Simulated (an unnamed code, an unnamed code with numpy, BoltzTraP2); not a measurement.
# CdTe: gap and masses at several levels of theory

Which level of theory is worth its cost for the band edges of CdTe?

Main program and level: unnamed code; DFT LDA, scalar-relativistic, plane waves, PAW, in the first sound run; inputs show where later runs differ.

Most raw output is cut from this account.

The database entry behind the starting cell differs from later determinations by our own check (an axis about 1.1 % short against later determinations), so it need not match the best structure at ambient conditions.

## (1) Starting point

The structure is cubic, space group F-43m (No. 216). Conventional cell: a = 6.410 Å, b = 6.410 Å, c = 6.410 Å, α = 90.00°, β = 90.00°, γ = 90.00°. Cd has 4 Te at 2.78 Å nearest. Nearest to Te lie 4 Cd at 2.78 Å. Farther neighbours and most contacts between anions are not listed.

## (2) The cell as tabulated

The cell keeps its given size, so that the results do not carry the functional's error in volume. Symmetry or small forces leave the ions in place.

input.yaml reads:

```yaml
crystal:
  lattice:
    - [0.0, 3.205, 3.205]
    - [3.205, 0.0, 3.205]
    - [3.205, 3.205, 0.0]
  atoms:
    - { symbol: Cd, position: [0.0, 0.0, 0.0] }
    - { symbol: Te, position: [0.75, 0.75, 0.75] }
kpoints:
  mp_grid: { grid: [8, 8, 8] }
hamiltonian:
  xc: lda
scf:
  occupations: { method: gaussian, width: 0.02 }
output:
  forces: true
  stress: true
  eigenvalues: true
  populations: true
  write_density: true
  write_potential: true
  elf: true
  volumetric_format: npy
```

Started as:

```console
> dft run input.yaml --threads 4 --pin off --max-ram 9216MiB --backend cpu --events-out ev --progress --plain --runs-dir out
```

Elapsed: 0.98 s, on 4 threads of Intel Xeon Platinum 8488C (Sapphire Rapids), shared host; peak memory 0.45 GiB.

Numbers from this step:

```
free energy                         : -14945.8109 eV
pressure                            : -0.02861 GPa
energy per atom                     : -7472.9054 eV
volume per atom                     : 32.92 Å³
VBM k                               : 0, 0, 0
CBM k                               : 0, 0, 0
gap on the ground-state mesh        : 0.6112 eV
direct gap on the ground-state mesh : 0.6112 eV
```

At this level the gap is 0.61 eV on the k-mesh of the self-consistent run, which can miss the band edges.

## (3) Curvature at the band edges

Central differences along 13 directions give the curvature at each extremum. Two step lengths are used, which the caption names.

input.yaml, the sections that differ from step 2:

```yaml
scf:
  occupations: { method: gaussian, width: 0.01 }
  n_extra_bands: 8
output:
  eigenvalues: true
  eigenstates:
    kpoints:
      - [0.0, 0.0, 0.0]
      - [0.0, 0.004080733, 0.004080733]
      - [0.004080733, 0.0, 0.004080733]
      - [0.004080733, 0.004080733, 0.0]
      - [0.002885514, 0.002885514, 0.005771028]
      - [-0.002885514, 0.002885514, 0.0]
      - [0.002885514, 0.005771028, 0.002885514]
      - [-0.002885514, 0.0, 0.002885514]
      [... 98 more points cut here ...]
checkpoint:
  read: start.run
  write: ck
  compress: false
  write_wavefunctions: false
  write_every: 100000
# crystal, kpoints, hamiltonian: as in step 2
```

Elapsed: 2.5 s, on 4 threads; peak memory 0.43 GiB; 9 s of CPU time.

Numbers from this step:

* gap: 0.6112 eV
* least direct gap at the extrema: 0.6112 eV

Principal masses from central differences at 0.008 and 0.03 1/Å; none where several bands meet, where no mass tensor could be fitted or where the gap at the point is too small for a parabola. Band extrema:

| band | point | k1 | k2 | k3 | valleys in the zone | degeneracy | E - E_VBM (eV) | direct gap there (eV) | m1 (m_e) | m2 (m_e) | m3 (m_e) | DOS mass of one valley (m_e) | conductivity mass (m_e) | non-parabolicity (1/eV) |
| --- | --- | --- | --- | --- | --- | --- | --- | --- | --- | --- | --- | --- | --- | --- |
| conduction | Γ | 0 | 0 | 0 | 1 | 1 | 0.6112 | 0.6112 | 0.0501 | 0.0501 | 0.0501 | 0.0501 | 0.0501 | 1.6 |
| valence | Γ | 0 | 0 | 0 | 1 | 3 | 0 | 0.6112 | - | - | - | - | - | - |

The refined gap is 0.611 eV, within a few meV of the value on the ground-state mesh. The valence top is threefold here, which spin–orbit coupling would split.

## (4) Ground state, PBE with spin–orbit coupling

This step: DFT PBE, spin-orbit coupling, plane waves, PAW (unnamed code).

input.yaml, the sections that differ from step 3:

```yaml
hamiltonian:
  xc: pbe
  pseudopotentials: { kind: paw_fr }
scf:
  occupations: { method: gaussian, width: 0.01 }
output:
  forces: true
  stress: true
  eigenvalues: true
  populations: true
magnetization:
  noncollinear: true
  spin_orbit: true
# crystal, kpoints: as in step 3
# checkpoint: removed
```

Elapsed: 3.8 s, on 4 threads; peak memory 0.71 GiB.

Numbers from this step:

```yaml
free_energy: -15240.6597 eV
pressure: 4.241 GPa
energy_per_atom: -7620.3299 eV
gap_on_the_ground_state_mesh: 0.6024 eV
direct_gap_on_the_ground_state_mesh: 0.6024 eV
```

Between step 2 and this run (PBE spin-orbit and smearing width 0.01 eV) the value for the gap on the ground-state mesh moves from 0.611 eV to 0.602 eV.

## (5) Curvature at the band edges, PBE with spin–orbit coupling

input.yaml, the sections that differ from step 4:

```yaml
scf:
  occupations: { method: gaussian, width: 0.01 }
  n_extra_bands: 16
output:
  eigenvalues: true
  eigenstates:
    kpoints:
      - [0.0, 0.0, 0.0]
      - [0.0, 0.004080733, 0.004080733]
      - [0.004080733, 0.0, 0.004080733]
      - [0.004080733, 0.004080733, 0.0]
      - [0.002885514, 0.002885514, 0.005771028]
      - [-0.002885514, 0.002885514, 0.0]
      - [0.002885514, 0.005771028, 0.002885514]
      - [-0.002885514, 0.0, 0.002885514]
      [... 151 more points cut here ...]
checkpoint:
  read: start.run
  write: ck
  compress: false
  write_wavefunctions: false
  write_every: 100000
# crystal, kpoints, hamiltonian, magnetization: as in step 4
```

It took 17 s on 4 threads; peak memory 0.89 GiB; 68 s of CPU time.

This step gave:

```yaml
gap: 0.6024 eV
valence_splittings: 0.8651 eV below the top, at the valence-band maximum
split_off_energy_at_gamma: 0.8651 eV
least_direct_gap_at_the_extrema: 0.6024 eV
```

Principal masses from central differences at 0.008 and 0.03 1/Å; none where several bands meet, where no mass tensor could be fitted or where the gap at the point is too small for a parabola. Band extrema:

| band | point | k1 | k2 | k3 | valleys in the zone | degeneracy | E - E_VBM (eV) | direct gap there (eV) | m1 (m_e) | m2 (m_e) | m3 (m_e) | DOS mass of one valley (m_e) | conductivity mass (m_e) | non-parabolicity (1/eV) |
| --- | --- | --- | --- | --- | --- | --- | --- | --- | --- | --- | --- | --- | --- | --- |
| conduction | Γ | 0 | 0 | 0 | 1 | 2 | 0.6024 | 0.6024 | 0.0594 | 0.0594 | 0.0594 | 0.0594 | 0.0594 | 1.5 |
| conduction | L | 0 | 0 | -0.5 | 4 | 2 | 1.581 | 2.43 | 0.159 | 0.159 | 2.49 | 0.398 | 0.231 | - |
| valence | Γ | 0 | 0 | 0 | 1 | 4 | 0 | 0.6024 | - | - | - | - | - | - |

The gap goes from 0.61 eV at the first level to 0.60 eV.

## (6) Ground state, BLYP

This step: DFT BLYP, scalar-relativistic, plane waves, PAW (unnamed code).

input.yaml, the sections that differ from step 5:

```yaml
hamiltonian:
  xc: blyp
scf:
  occupations: { method: gaussian, width: 0.01 }
output:
  forces: true
  stress: true
  eigenvalues: true
  populations: true
# crystal, kpoints: as in step 5
# magnetization: removed
# checkpoint: removed
```

Run time: 1 s. Hardware: 4 threads; peak memory 0.46 GiB.

This step gave:

| Item | Value |
| --- | --- |
| free energy | -15268.1600 eV |
| pressure | 6.917 GPa |
| energy per atom | -7634.0800 eV |
| gap on the ground-state mesh | 0.7819 eV |
| direct gap on the ground-state mesh | 0.7819 eV |

For the gap on the ground-state mesh, step 2 gave 0.611 eV; this run, with BLYP and smearing width 0.01 eV, gives 0.782 eV.

## (7) Curvature at the band edges, BLYP

The geometry of step 3 again, with the functional changed.

input.yaml, the sections that differ from step 6:

```yaml
scf:
  occupations: { method: gaussian, width: 0.01 }
  n_extra_bands: 8
output:
  eigenvalues: true
  eigenstates:
    kpoints:
      - [0.0, 0.0, 0.0]
      - [0.0, 0.004080733, 0.004080733]
      - [0.004080733, 0.0, 0.004080733]
      - [0.004080733, 0.004080733, 0.0]
      - [0.002885514, 0.002885514, 0.005771028]
      - [-0.002885514, 0.002885514, 0.0]
      - [0.002885514, 0.005771028, 0.002885514]
      - [-0.002885514, 0.0, 0.002885514]
      [... 98 more points cut here ...]
checkpoint:
  read: start.run
  write: ck
  compress: false
  write_wavefunctions: false
  write_every: 100000
# crystal, kpoints, hamiltonian: as in step 6
```

Total energies of two functionals don't compare.

Wall time 2.5 s (4 threads); peak memory 0.45 GiB; 9.2 s of CPU time.

This step gave:

```yaml
gap: 0.7819 eV
least_direct_gap_at_the_extrema: 0.7819 eV
```

Principal masses from central differences at 0.008 and 0.03 1/Å; none where several bands meet, where no mass tensor could be fitted or where the gap at the point is too small for a parabola. Band extrema:

| band | point | k1 | k2 | k3 | valleys in the zone | degeneracy | E - E_VBM (eV) | direct gap there (eV) | m1 (m_e) | m2 (m_e) | m3 (m_e) | DOS mass of one valley (m_e) | conductivity mass (m_e) | non-parabolicity (1/eV) |
| --- | --- | --- | --- | --- | --- | --- | --- | --- | --- | --- | --- | --- | --- | --- |
| conduction | Γ | 0 | 0 | 0 | 1 | 1 | 0.7819 | 0.7819 | 0.0638 | 0.0638 | 0.0638 | 0.0638 | 0.0638 | 1.3 |
| valence | Γ | 0 | 0 | 0 | 1 | 3 | 0 | 0.7819 | - | - | - | - | - | - |

The gap goes from 0.61 eV at the first level to 0.78 eV.

## (8) Self-consistent run, r2SCAN

The same cell under r2SCAN, with the cutoff that its files recommend.

This step: DFT r2SCAN, scalar-relativistic, plane waves, PAW (unnamed code).

input.yaml, the sections that differ from step 7:

```yaml
hamiltonian:
  xc: r2scan
scf:
  occupations: { method: gaussian, width: 0.01 }
output:
  forces: true
  stress: true
  eigenvalues: true
  populations: true
# crystal, kpoints: as in step 7
# checkpoint: removed
```

It took 1.9 s on 4 threads; peak memory 0.65 GiB.

Numbers from this step:

```yaml
free_energy: -15264.0963 eV
pressure: 3.228 GPa
energy_per_atom: -7632.0481 eV
gap_on_the_ground_state_mesh: 1.387 eV
direct_gap_on_the_ground_state_mesh: 1.387 eV
```

Against step 6 (now r2SCAN and cutoff 500 eV), the gap on the ground-state mesh goes from 0.782 to 1.39 eV and the pressure goes from 6.92 GPa to 3.23 GPa.

## (9) Effective masses, r2SCAN

input.yaml, the sections that differ from step 8:

```yaml
scf:
  occupations: { method: gaussian, width: 0.01 }
  n_extra_bands: 8
output:
  eigenvalues: true
  eigenstates:
    kpoints:
      - [0.0, 0.0, 0.0]
      - [0.0, 0.004080733, 0.004080733]
      - [0.004080733, 0.0, 0.004080733]
      - [0.004080733, 0.004080733, 0.0]
      - [0.002885514, 0.002885514, 0.005771028]
      - [-0.002885514, 0.002885514, 0.0]
      - [0.002885514, 0.005771028, 0.002885514]
      - [-0.002885514, 0.0, 0.002885514]
      [... 151 more points cut here ...]
checkpoint:
  read: start.run
  write: ck
  compress: false
  write_wavefunctions: false
  write_every: 100000
# crystal, kpoints, hamiltonian: as in step 8
```

The job ended after 6 s (4 threads; peak memory 0.64 GiB).

Numbers from this step:

* gap: 1.387 eV
* least direct gap at the extrema: 1.387 eV

Principal masses from central differences at 0.008 and 0.03 1/Å; none where several bands meet, where no mass tensor could be fitted or where the gap at the point is too small for a parabola. Band extrema:

| band | point | k1 | k2 | k3 | valleys in the zone | degeneracy | E - E_VBM (eV) | direct gap there (eV) | m1 (m_e) | m2 (m_e) | m3 (m_e) | DOS mass of one valley (m_e) | conductivity mass (m_e) | non-parabolicity (1/eV) |
| --- | --- | --- | --- | --- | --- | --- | --- | --- | --- | --- | --- | --- | --- | --- |
| conduction | Γ | 0 | 0 | 0 | 1 | 1 | 1.387 | 1.387 | 0.0991 | 0.0991 | 0.0991 | 0.0991 | 0.0991 | 0.81 |
| conduction | L | 0 | 0 | -0.5 | 4 | 1 | 2.281 | 3.12 | 0.164 | 0.164 | 2.13 | 0.385 | 0.237 | - |
| valence | Γ | 0 | 0 | 0 | 1 | 3 | 0 | 1.387 | - | - | - | - | - | - |

The gap goes from 0.61 eV at the first level to 1.39 eV.

## (10) Ground state, PBE

The same cell under PBE, so that only the level of theory changes.

This step: DFT PBE, scalar-relativistic, plane waves, PAW (unnamed code).

input.yaml, the sections that differ from step 9:

```yaml
hamiltonian:
  xc: pbe
scf:
  occupations: { method: gaussian, width: 0.01 }
output:
  forces: true
  stress: true
  eigenvalues: true
  populations: true
# crystal, kpoints: as in step 9
# checkpoint: removed
```

The job ended after 0.91 s (4 threads; peak memory 0.46 GiB; 3 s of CPU time).

Numbers from this step:

- free energy: -15235.2587 eV
- pressure: 4.239 GPa
- energy per atom: -7617.6293 eV
- gap on the ground-state mesh: 0.8733 eV
- direct gap on the ground-state mesh: 0.8733 eV

Against step 8 (now PBE and cutoff 420 eV), the gap on the ground-state mesh goes from 1.39 to 0.873 eV and the pressure goes from 3.23 GPa to 4.24 GPa.

## (11) Curvature at the band edges, PBE

Against step 9, at the same geometry, the functional and the cutoff change.

input.yaml, the sections that differ from step 10:

```yaml
scf:
  occupations: { method: gaussian, width: 0.01 }
  n_extra_bands: 8
output:
  eigenvalues: true
  eigenstates:
    kpoints:
      - [0.0, 0.0, 0.0]
      - [0.0, 0.004080733, 0.004080733]
      - [0.004080733, 0.0, 0.004080733]
      - [0.004080733, 0.004080733, 0.0]
      - [0.002885514, 0.002885514, 0.005771028]
      - [-0.002885514, 0.002885514, 0.0]
      - [0.002885514, 0.005771028, 0.002885514]
      - [-0.002885514, 0.0, 0.002885514]
      [... 151 more points cut here ...]
checkpoint:
  read: start.run
  write: ck
  compress: false
  write_wavefunctions: false
  write_every: 100000
# crystal, kpoints, hamiltonian: as in step 10
```

The cutoff isn't typed and follows the default for these files.

Elapsed: 3.2 s, on 4 threads; peak memory 0.44 GiB.

This step gave:

| Item | Value |
| --- | --- |
| gap | 0.8733 eV |
| least direct gap at the extrema | 0.8733 eV |

Principal masses from central differences at 0.008 and 0.03 1/Å; none where several bands meet, where no mass tensor could be fitted or where the gap at the point is too small for a parabola. Band extrema:

| band | point | k1 | k2 | k3 | valleys in the zone | degeneracy | E - E_VBM (eV) | direct gap there (eV) | m1 (m_e) | m2 (m_e) | m3 (m_e) | DOS mass of one valley (m_e) | conductivity mass (m_e) | non-parabolicity (1/eV) |
| --- | --- | --- | --- | --- | --- | --- | --- | --- | --- | --- | --- | --- | --- | --- |
| conduction | Γ | 0 | 0 | 0 | 1 | 1 | 0.8733 | 0.8733 | 0.0699 | 0.0699 | 0.0699 | 0.0699 | 0.0699 | 1.2 |
| conduction | L | 0 | 0 | -0.5 | 4 | 1 | 1.857 | 2.681 | 0.159 | 0.159 | 2.47 | 0.397 | 0.231 | - |
| valence | Γ | 0 | 0 | 0 | 1 | 3 | 0 | 0.8733 | - | - | - | - | - | - |

The gap goes from 0.61 eV at the first level to 0.87 eV.

## (12) Ground state, PBEsol

The same cell under PBEsol, so that only the level of theory changes.

This step: DFT PBEsol, scalar-relativistic, plane waves, PAW (unnamed code).

input.yaml, the sections that differ from step 11:

```yaml
hamiltonian:
  xc: pbesol
scf:
  occupations: { method: gaussian, width: 0.01 }
output:
  forces: true
  stress: true
  eigenvalues: true
  populations: true
# crystal, kpoints: as in step 11
# checkpoint: removed
```

Run time: 1 s. Hardware: 4 threads; peak memory 0.46 GiB.

Numbers from this step:

| Quantity | Value |
| --- | --- |
| free energy | -15086.3307 eV |
| pressure | 1.666 GPa |
| energy per atom | -7543.1654 eV |
| gap on the ground-state mesh | 0.7573 eV |
| direct gap on the ground-state mesh | 0.7573 eV |

Against step 10 (now PBEsol), the gap on the ground-state mesh goes from 0.873 to 0.757 eV and the pressure goes from 4.24 GPa to 1.67 GPa.

## (13) Curvature at the band edges, PBEsol

The geometry of step 7 again, with the functional changed.

input.yaml, the sections that differ from step 12:

```yaml
scf:
  occupations: { method: gaussian, width: 0.01 }
  n_extra_bands: 8
output:
  eigenvalues: true
  eigenstates:
    kpoints:
      - [0.0, 0.0, 0.0]
      - [0.0, 0.004080733, 0.004080733]
      - [0.004080733, 0.0, 0.004080733]
      - [0.004080733, 0.004080733, 0.0]
      - [0.002885514, 0.002885514, 0.005771028]
      - [-0.002885514, 0.002885514, 0.0]
      - [0.002885514, 0.005771028, 0.002885514]
      - [-0.002885514, 0.0, 0.002885514]
      [... 98 more points cut here ...]
checkpoint:
  read: start.run
  write: ck
  compress: false
  write_wavefunctions: false
  write_every: 100000
# crystal, kpoints, hamiltonian: as in step 12
```

The job ended after 2.5 s (4 threads; peak memory 0.44 GiB; 9.3 s of CPU time).

This step gave:

```
gap                             : 0.7573 eV
least direct gap at the extrema : 0.7573 eV
```

Principal masses from central differences at 0.008 and 0.03 1/Å; none where several bands meet, where no mass tensor could be fitted or where the gap at the point is too small for a parabola. Band extrema:

| band | point | k1 | k2 | k3 | valleys in the zone | degeneracy | E - E_VBM (eV) | direct gap there (eV) | m1 (m_e) | m2 (m_e) | m3 (m_e) | DOS mass of one valley (m_e) | conductivity mass (m_e) | non-parabolicity (1/eV) |
| --- | --- | --- | --- | --- | --- | --- | --- | --- | --- | --- | --- | --- | --- | --- |
| conduction | Γ | 0 | 0 | 0 | 1 | 1 | 0.7573 | 0.7573 | 0.0611 | 0.0611 | 0.0611 | 0.0611 | 0.0611 | 1.4 |
| valence | Γ | 0 | 0 | 0 | 1 | 3 | 0 | 0.7573 | - | - | - | - | - | - |

The gap goes from 0.61 eV at the first level to 0.76 eV.

## (14) The levels side by side

This step: a comparison of the levels above (unnamed code with numpy post-processing).

Conductivity masses. Electrons: from the curvature at the edge. Holes: thermal values at 300 K, over all valleys and branches. CPU times add up the ground-state, band and mass runs of each level on shared hosts; where the first level's ground state is a relaxation, they do not compare like with like.

| level | gap (eV) | VBM | CBM | electron conductivity mass (mₑ) | hole conductivity mass (mₑ) | CPU (s) |
| --- | --- | --- | --- | --- | --- | --- |
| LDA, PAW | 0.611 | Γ | Γ | 0.0501 | 0.533 | 29 |
| PBE, spin-orbit coupling, PAW | 0.602 | Γ | Γ | 0.0594 | 0.523 | 160 |
| BLYP, PAW | 0.782 | Γ | Γ | 0.0638 | 0.553 | 30 |
| r2SCAN, PAW | 1.387 | Γ | Γ | 0.0991 | 0.559 | 53 |
| PBE, PAW | 0.873 | Γ | Γ | 0.0699 | 0.543 | 32 |
| PBEsol, PAW | 0.757 | Γ | Γ | 0.0611 | 0.535 | 29 |

## (15) Outcome

```json
{
  "LDA, PAW": "gap 0.61 eV, Γ to Γ, electron conductivity mass 0.0501 mₑ",
  "PBE, spin-orbit coupling, PAW": "gap 0.60 eV, Γ to Γ, electron conductivity mass 0.0594 mₑ",
  "BLYP, PAW": "gap 0.78 eV, Γ to Γ, electron conductivity mass 0.0638 mₑ",
  "r2SCAN, PAW": "gap 1.39 eV, Γ to Γ, electron conductivity mass 0.0991 mₑ",
  "PBE, PAW": "gap 0.87 eV, Γ to Γ, electron conductivity mass 0.0699 mₑ",
  "PBEsol, PAW": "gap 0.76 eV, Γ to Γ, electron conductivity mass 0.0611 mₑ"
}
```

**Reading.** The electron mass follows the gap, from 0.050 to 0.099 mₑ, so it needs a level that gets the gap right. At the common cell the levels leave pressures from 0.0 to 6.9 GPa; each relaxed on its own would give another gap. Spin–orbit coupling changes the gap by -0.27 eV. The widest gap comes from a level without spin–orbit coupling, which acts on the edges that have heavy-atom p or d character. Every level here is semilocal, and such functionals tend to give gaps that are too small, so their spread is no measure of the error. All levels share one cell, so the differences come from the level of theory, with the cutoffs and files that go with it.

[Launcher and loader lines and one remark on files are left out of these logs.]

[Logs are printed without paths, hosts, clocks, repeated set-up lines and the standing remarks that a program may print on its own settings, such as how far it seeks lower states.]

[Hosts, paths, dates, database ids (printed as entryN), source tags and the programs' standing remarks are cut or masked in the printed files.]
